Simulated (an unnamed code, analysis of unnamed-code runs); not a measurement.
**MgH2(100): segregation of In_Mg**

Question: does neutral In_Mg prefer the (100) surface of MgH2 or the inside, and by how much? The same defect is put at one site in each of several layers from the top towards the middle of one slab. Model: a cell of 96 host atoms with 1 Mg taken out and 1 In put in.

Calculated with the unnamed code; plane-wave PAW DFT, PBE and HSE06; a slab with vacuum, neutral defects.

**1. Set-up**

The cell holds 96 atoms: 31 Mg, 64 H and 1 In. Its edges and angles: a = 9.791 Å, b = 10.785 Å, c = 22.000 Å, α = 90.0°, β = 90.0°, γ = 90.0°. It derives from MgH2 (space group Pbcn), repeated 2×2×1. Vacuum lies along c. Nearest the centre at fractional (0.367, 0.684, 0.653): In30 at 0.00 Å, H42 at 1.83 Å, H46 at 1.89 Å, H47 at 1.93 Å, H41 at 1.93 Å, H91 at 1.96 Å, Mg80 at 2.83 Å, Mg32 at 2.83 Å.

The cell's shortest repeat is 9.8 Å.

**2. The clean slab**

The slab is cut stoichiometric, symmetric and without a dipole, at the in-plane lattice of the database's bulk structure, and all its atoms relax. Miller indices refer to pymatgen's conventional standard cell, whose axes can be ordered otherwise than in the space-group symbol.

slab/input.yaml

```yaml
crystal:
  lattice:
    - [4.895504, 0.0, 0.0]
    - [0.0, 5.392622, 0.0]
    - [0.0, 0.0, 22.0]
  atoms:
    - { symbol: Mg, position: [0.25, 0.1684724, 0.3473044] }
    - { symbol: Mg, position: [0.75, 0.3315276, 0.4491015] }
    - { symbol: Mg, position: [0.75, 0.8315276, 0.3473044] }
    - { symbol: Mg, position: [0.25, 0.6684724, 0.4491015] }
    - { symbol: Mg, position: [0.25, 0.1684724, 0.5508985] }
    - { symbol: Mg, position: [0.75, 0.3315276, 0.6526956] }
    - { symbol: Mg, position: [0.75, 0.8315276, 0.5508985] }
    - { symbol: Mg, position: [0.25, 0.6684724, 0.6526956] }
    - { symbol: H, position: [0.5801877, 0.1089313, 0.3936612] }
    - { symbol: H, position: [0.4198123, 0.3910687, 0.4954583] }
    - { symbol: H, position: [0.0801877, 0.3910687, 0.4027446] }
    - { symbol: H, position: [0.9198123, 0.1089313, 0.3009475] }
    - { symbol: H, position: [0.0801877, 0.8910687, 0.3936612] }
    - { symbol: H, position: [0.9198123, 0.6089313, 0.4954583] }
    - { symbol: H, position: [0.5801877, 0.6089313, 0.4027446] }
    - { symbol: H, position: [0.4198123, 0.8910687, 0.3009475] }
    - { symbol: H, position: [0.5801877, 0.1089313, 0.5972554] }
    - { symbol: H, position: [0.4198123, 0.3910687, 0.6990525] }
    - { symbol: H, position: [0.0801877, 0.3910687, 0.6063388] }
    - { symbol: H, position: [0.9198123, 0.1089313, 0.5045417] }
    - { symbol: H, position: [0.0801877, 0.8910687, 0.5972554] }
    - { symbol: H, position: [0.9198123, 0.6089313, 0.6990525] }
    - { symbol: H, position: [0.5801877, 0.6089313, 0.6063388] }
    - { symbol: H, position: [0.4198123, 0.8910687, 0.5045417] }
basis:
  ecutwfc: 420
  xc_grid: 2
hamiltonian:
  xc: pbe
  pseudopotentials: { kind: paw, paw: { folder: soft_1 } }
kpoints:
  mp_grid: { grid: [4, 4, 1] }
scf:
  occupations: { method: fermi_dirac, width: 0.01 }
  max_iter: 80
relax:
  f_tol: 0.01
  max_steps: 100
  random_displacement: { amplitude: 0.03, seed: 7060 }
output:
  forces: true
  eigenvalues: true
```

Run with:

```sh
$ dft run input.yaml --threads 32 --pin off --max-ram 84787MiB --backend cuda --events-out ev --progress --plain --runs-dir out --max-vram 78GiB
```

Numbers of over 12 decimals in the logs are rounded to 6 here.

The program printed:

```text
[...]
Engine: dft, aarch64-unknown-linux-gnu
[...]
Pseudopotential: Mg, paw, valence charge 10, recommended cutoff 420 eV (normal), soft_1/Mg.paw
Pseudopotential: H, paw, valence charge 1, recommended cutoff 420 eV (normal), soft_1/H.paw
Functional definition: PBE
[...]
Crystal: 24 atoms, lattice volume = 580.791 Å³
Basis set: ecut = 420 eV, 11295 PW (Γ), exchange–correlation on 72×80×300 points (8 copies of the dense FFT grid, shifted against one another)
Bands: 72, of which v1, the nominal top of the filled ones, is band 48 counted from 1 (47 counted from 0)
[...]
k-points: 10 of 16 (time reversal used)
[...]
relax step   1: F+E_penalty+E_count = -15645.68452700 eV  Δ(F+E_penalty+E_count) = +0.000e0 eV  max|allowed force component| = 1.175e0 eV/Å  Δτ_max = 0.0000 Å  (9 SCF iters, dr2 threshold 2.50e-6 eV,  [...]
[...]
preconditioner: auto → Resta (q_TF=auto, 2.021 Å⁻¹)  ε∞=1.9  [insulator: Δε(μ)=3.254 eV  Ē_g=9.029 eV  σ=0.010 eV  W_gap=1.00  n_scr=86 (ndim 8)  ℏωp=8.7 eV  f_vac=0.542  D(μ)=0.00/eV (n_scr^D=0)  ε∞_ [...]
[...]
SCF iter   1: F=—  HF=-15646.354097 eV  |F-HF|=—  |Δ(HF+E_count)|=         —  Δρ=3.59e-3  dr2=7.31e-2  ethr=6.16e-4  ⟨swp⟩=4.0  Hψ=1522  notcnv=0  defer=189
[...]
SCF iter   5: F=-15646.340348 eV  HF=-15646.340348 eV  |F-HF|=2.48e-7  |Δ(HF+E_count)|=   2.62e-5  Δρ=1.16e-5  dr2=1.76e-6  ethr=2.01e-9  ⟨swp⟩=15.3  Hψ=4274  notcnv=0
[...]
SCF 5 converged in 6 iterations: F = -15646.344812 eV  dr2 = 1.31e-10
[...]
relax step   5: F+E_penalty+E_count = -15646.34481153 eV  Δ(F+E_penalty+E_count) = -3.209e-4 eV  max|allowed force component| = 3.411e-3 eV/Å  Δτ_max = 0.0046 Å  (6 SCF iters, accepted)
SCF converged after 6 iterations
[...]
--- Relaxed structure (5 steps of the walk, 5 accepted, 0 SCFs on fresh bases) ---
[...]
```

It took 3 s on 1 × NVIDIA GB200 with 32 threads of Arm Neoverse V2, shared host; peak memory 1.1 GiB; 16 s of CPU time.

The steps of the relaxation:

```csv
step,energy less that of the first step (eV),largest force component (eV/Å)
1,0.0000,1.1749
2,-0.6154,0.1758
3,-0.6558,0.0685
4,-0.6600,0.0145
5,-0.6603,0.0034
```

The atoms that moved most (Å, from the sites as typed, ahead of the random displacement, the mean shift of all atoms taken out):

```csv
atom,dx,dy,dz,length
Mg8,-0.082,-0.198,0.009,0.214
Mg3,-0.082,0.198,-0.009,0.214
Mg6,-0.082,0.198,0.008,0.214
Mg1,-0.082,-0.198,-0.008,0.214
H19,-0.068,-0.076,-0.053,0.115
H23,-0.068,0.076,-0.053,0.115
H9,-0.068,0.076,0.053,0.115
H13,-0.068,-0.076,0.052,0.114
```

Final coordinates:

```xyz
24
Lattice="4.8955 0.0000 0.0000 0.0000 5.3926 0.0000 0.0000 0.0000 22.0000" Properties=species:S:1:pos:R:3
Mg    1.1478    0.7126    7.6280
Mg    3.7256    1.8203    9.8628
Mg    3.5955    4.6838    7.6278
Mg    1.2779    3.5757    9.8626
Mg    1.2777    0.8793   12.1286
Mg    3.5953    1.9871   14.3633
Mg    3.7255    4.5165   12.1287
Mg    1.1475    3.4085   14.3635
H     2.7782    0.6648    8.7091
H     2.0925    2.1020   10.8844
H     0.4488    2.0968    8.7774
H     4.5283    0.5840    6.6158
H     0.3305    4.7310    8.7087
H     4.5403    3.2939   10.8844
H     2.8965    3.2991    8.7770
H     2.0807    4.8129    6.6155
H     2.8964    0.6027   13.2141
H     2.0804    2.1159   15.3756
H     0.3303    2.0347   13.2824
H     4.5403    0.5975   11.1069
H     0.4486    4.7931   13.2142
H     4.5281    3.2796   15.3757
H     2.7780    3.3611   13.2825
H     2.0925    4.7984   11.1069
```

With the common shift taken out, atoms move by up to 0.21 Å from the bulk-cut sites, and by up to 0.08 Å along the normal.

On a dense mesh the slab's energy differs by under 1 meV an atom, so the sampling is kept; the layers are compared at one sampling, where most of this error should cancel, which was not tested.

**3. Does the supercell reconstruct?**

The clean supercell is relaxed from displaced atoms, since a reconstruction that only the larger cell allows would otherwise be counted to the defect.

pristine.relax/input.yaml

```yaml
crystal:
  lattice:
    - [9.791008, 0.0, 0.0]
    - [0.0, 10.785244, 0.0]
    - [0.0, 0.0, 22.0]
  atoms:
    - { symbol: Mg, position: [0.1172302, 0.06606735, 0.34672908] }
    - { symbol: Mg, position: [0.38051104, 0.16877853, 0.44830776] }
    - { symbol: Mg, position: [0.36722571, 0.43428182, 0.34671722] }
    - { symbol: Mg, position: [0.13051306, 0.33153677, 0.4483012] }
[... 86 atom lines left out ...]
    - { symbol: H, position: [0.53373339, 0.68865903, 0.60374386] }
    - { symbol: H, position: [0.96371779, 0.55540091, 0.50486013] }
    - { symbol: H, position: [0.54582015, 0.94441489, 0.60064725] }
    - { symbol: H, position: [0.96247935, 0.80407796, 0.69889522] }
    - { symbol: H, position: [0.78373375, 0.81164293, 0.60374905] }
    - { symbol: H, position: [0.71371968, 0.9449018, 0.50485825] }
basis:
  ecutwfc: 420
  xc_grid: 2
hamiltonian:
  xc: pbe
  pseudopotentials: { kind: paw, paw: { folder: soft_1 } }
kpoints:
  mp_grid: { grid: [2, 2, 1] }
scf:
  occupations: { method: fermi_dirac, width: 0.01 }
  max_iter: 100
output:
  forces: true
relax:
  f_tol: 0.015
  max_steps: 80
  random_displacement: { amplitude: 0.05, seed: 7069 }
```

The program printed:

```text
[...]
Crystal: 96 atoms, lattice volume = 2323.165 Å³
Basis set: ecut = 420 eV, 45417 PW (Γ), exchange–correlation on 144×150×300 points (8 copies of the dense FFT grid, shifted against one another)
Bands: 288, of which v1, the nominal top of the filled ones, is band 192 counted from 1 (191 counted from 0)
[...]
k-points: 4
[...]
SCF 1 converged in 7 iterations: F = -62584.816592 eV  dr2 = 2.33e-6
[...]
relax step   1: F+E_penalty+E_count = -62584.81659241 eV  Δ(F+E_penalty+E_count) = +0.000e0 eV  max|allowed force component| = 5.844e-1 eV/Å  Δτ_max = 0.0000 Å  (7 SCF iters, dr2 threshold 5.63e-6 eV, [...]
[...]
SCF 4 converged in 5 iterations: F = -62585.379238 eV  dr2 = 6.84e-8
[...]
relax step   4: F+E_penalty+E_count = -62585.37923810 eV  Δ(F+E_penalty+E_count) = -2.625e-3 eV  max|allowed force component| = 3.096e-3 eV/Å  Δτ_max = 0.0151 Å  (5 SCF iters, accepted)
SCF converged after 5 iterations
[...]
```

The job ended after 3.6 s (1 × NVIDIA GB200 with 32 threads; peak memory 1.3 GiB).

Atoms end at most 0.01 Å from the small cell's positions, so the small cell's structure is at least a local minimum.

**4. The defect, layer by layer**

Each layer's defect is relaxed from random displacements. Layer 1 is shown in full.

layer1_M1.relax/input.yaml

```yaml
crystal:
  lattice:
    - [9.791008, 0.0, 0.0]
    - [0.0, 10.785244, 0.0]
    - [0.0, 0.0, 22.0]
  atoms:
    - { symbol: Mg, position: [0.1171372, 0.06600567, 0.34678226] }
    - { symbol: Mg, position: [0.38048618, 0.16880342, 0.44832046] }
[... 2 atom lines left out ...]
    - { symbol: Mg, position: [0.13051075, 0.08146615, 0.55128858] }
    - { symbol: Mg, position: [0.36708512, 0.18430677, 0.65290051] }
    - { symbol: Mg, position: [0.38057959, 0.41878974, 0.55126807] }
    - { symbol: Mg, position: [0.11727133, 0.31629996, 0.65283606] }
[... 5 atom lines left out ...]
    - { symbol: H, position: [0.46375841, 0.30537529, 0.49476002] }
[... 2 atom lines left out ...]
    - { symbol: H, position: [0.29576839, 0.05584864, 0.60067041] }
[... 2 atom lines left out ...]
    - { symbol: H, position: [0.46372063, 0.05550118, 0.5049109] }
    - { symbol: H, position: [0.04598943, 0.44437759, 0.60041832] }
    - { symbol: H, position: [0.46250923, 0.30393887, 0.69896875] }
    - { symbol: H, position: [0.28381156, 0.3117433, 0.60375661] }
    - { symbol: H, position: [0.21385948, 0.44492192, 0.50477384] }
[... 1 atom line left out ...]
    - { symbol: Mg, position: [0.3805468, 0.6687742, 0.44831757] }
[... 1 atom line left out ...]
    - { symbol: Mg, position: [0.13052158, 0.83150903, 0.44832148] }
    - { symbol: Mg, position: [0.13052065, 0.58146783, 0.5512097] }
    - { symbol: In, position: [0.36735555, 0.68419163, 0.65279143] }
    - { symbol: Mg, position: [0.38060382, 0.91882407, 0.55129153] }
    - { symbol: Mg, position: [0.11737528, 0.81597203, 0.65273776] }
[... 1 atom line left out ...]
    - { symbol: H, position: [0.2137346, 0.69486834, 0.49471462] }
[... 3 atom lines left out ...]
    - { symbol: H, position: [0.46379589, 0.80535261, 0.49479402] }
[... 2 atom lines left out ...]
    - { symbol: H, position: [0.295932, 0.55592455, 0.60049121] }
    - { symbol: H, position: [0.2125159, 0.69598768, 0.69872843] }
    - { symbol: H, position: [0.03376841, 0.68870933, 0.60359659] }
    - { symbol: H, position: [0.46389723, 0.55533151, 0.50479586] }
    - { symbol: H, position: [0.04590283, 0.9443551, 0.60055188] }
    - { symbol: H, position: [0.4625111, 0.80410808, 0.69881676] }
    - { symbol: H, position: [0.28387633, 0.8115772, 0.60366539] }
    - { symbol: H, position: [0.21378406, 0.94486817, 0.50487478] }
[... 4 atom lines left out ...]
    - { symbol: Mg, position: [0.63059941, 0.08154841, 0.55131075] }
[... 2 atom lines left out ...]
    - { symbol: Mg, position: [0.61721097, 0.31593209, 0.65291604] }
[... 12 atom lines left out ...]
    - { symbol: H, position: [0.54589236, 0.44432808, 0.60062751] }
[... 2 atom lines left out ...]
    - { symbol: H, position: [0.7137758, 0.44488318, 0.50482557] }
[... 3 atom lines left out ...]
    - { symbol: Mg, position: [0.63053987, 0.83150219, 0.44834138] }
    - { symbol: Mg, position: [0.63060024, 0.58148227, 0.55127956] }
    - { symbol: Mg, position: [0.86732761, 0.68431323, 0.65280531] }
[... 1 atom line left out ...]
    - { symbol: Mg, position: [0.61729563, 0.8160204, 0.65282402] }
[... 1 atom line left out ...]
    - { symbol: H, position: [0.71371899, 0.69482156, 0.49472774] }
[... 3 atom lines left out ...]
    - { symbol: H, position: [0.96378146, 0.80537092, 0.4947525] }
[... 2 atom lines left out ...]
    - { symbol: H, position: [0.79597602, 0.55594579, 0.60055561] }
    - { symbol: H, position: [0.71259289, 0.69619836, 0.69882365] }
    - { symbol: H, position: [0.53388352, 0.68860664, 0.60371157] }
    - { symbol: H, position: [0.96375691, 0.55531638, 0.50475639] }
    - { symbol: H, position: [0.54592644, 0.94435376, 0.60058726] }
    - { symbol: H, position: [0.96264757, 0.80417136, 0.69874864] }
    - { symbol: H, position: [0.7837734, 0.81161931, 0.60367388] }
    - { symbol: H, position: [0.71376976, 0.94491621, 0.50487699] }
basis:
  ecutwfc: 420
  xc_grid: 2
hamiltonian:
  xc: pbe
  pseudopotentials: { kind: paw, paw: { folder: soft_1 } }
kpoints:
  mp_grid: { grid: [2, 2, 1] }
magnetization:
  spin_polarized: true
  initial_magnetization: 1
  spin_locking: { lock_magnetization: hard }
scf:
  occupations: { method: fermi_dirac, width: 0.01 }
  max_iter: 80
output:
  forces: true
relax:
  f_tol: 0.03
  max_steps: 90
  random_displacement: { amplitude: 0.05, seed: 7061 }
```

The program printed:

```text
[...]
Crystal: 96 atoms, lattice volume = 2323.165 Å³
Basis set: ecut = 420 eV, 45417 PW (Γ), exchange–correlation on 144×150×300 points (8 copies of the dense FFT grid, shifted against one another)
Bands: 290, of which v1, the nominal top of the filled ones, is band 194 counted from 1 (193 counted from 0)
[...]
SCF 1 converged in 8 iterations: F = -66256.320587 eV  dr2 = 1.14e-6
[...]
relax step   1: F+E_penalty+E_count = -66256.32058702 eV  Δ(F+E_penalty+E_count) = +0.000e0 eV  max|allowed force component| = 1.425e0 eV/Å  Δτ_max = 0.0000 Å  (8 SCF iters, dr2 threshold 2.25e-5 eV,  [...]
[...]
SCF 6 converged in 8 iterations: F = -66257.509389 eV  dr2 = 1.46e-9
relax step   6: F+E_penalty+E_count = -66257.50938879 eV  Δ(F+E_penalty+E_count) = -2.455e-2 eV  max|allowed force component| = 2.246e-2 eV/Å  Δτ_max = 0.0723 Å  (8 SCF iters, accepted)
SCF converged after 8 iterations
[...]
```

It took 11 s on 1 × NVIDIA GB200 with 32 threads; peak memory 1.6 GiB; 53 s of CPU time.

Step by step:

```csv
step,energy less that of the first step (eV),largest force component (eV/Å)
1,0.0000,1.4251
2,-0.9066,0.6488
3,-1.1126,0.2414
4,-1.1643,0.1746
5,-1.0924,0.4096
6,-1.1888,0.0225
```

Relaxation step 5 was tried and not accepted.

The atoms that moved most (Å, from the sites as typed, ahead of the random displacement, the mean shift of all atoms taken out):

```csv
atom,dx,dy,dz,length
In30,0.052,-0.284,0.512,0.588
H42,-0.097,0.089,0.195,0.236
H47,0.077,-0.056,0.142,0.171
Mg32,0.019,0.057,-0.078,0.099
H46,0.019,0.061,0.064,0.091
Mg80,0.003,-0.008,-0.083,0.084
H90,0.009,0.076,-0.011,0.077
H91,0.015,0.037,-0.054,0.067
```

Neighbours of In30 at the end:

```csv
atom,distance (Å)
H42,1.872
H46,1.952
H41,2.107
H47,2.302
H91,2.320
Mg80,2.998
Mg32,3.099
H69,3.331
```

All relaxations:

```csv
layer,depth (Å),moment (μB),outcome,structures computed,largest displacement from the input (Å),time
1,1.02,1,converged,6,0.59,11 s
2,3.25,1,converged,6,0.34,9.5 s
```

The relaxation ends 12 meV an atom lower than the displaced start, with a largest force component of 0.022 eV/Å.

(Continued in part 2 of 2.)

[Logs are printed without paths, hosts, clocks, repeated set-up lines and the standing remarks that a program may print on its own settings, such as how far it seeks lower states.]

[Hosts, paths, dates, database ids (printed as entryN), source tags and the programs' standing remarks are cut or masked in the printed files.]

[Maps of the electrostatic potential energy from the unnamed code leave out the sawtooth potential of an applied field or a dipole correction, so their vacuum need not be flat.]
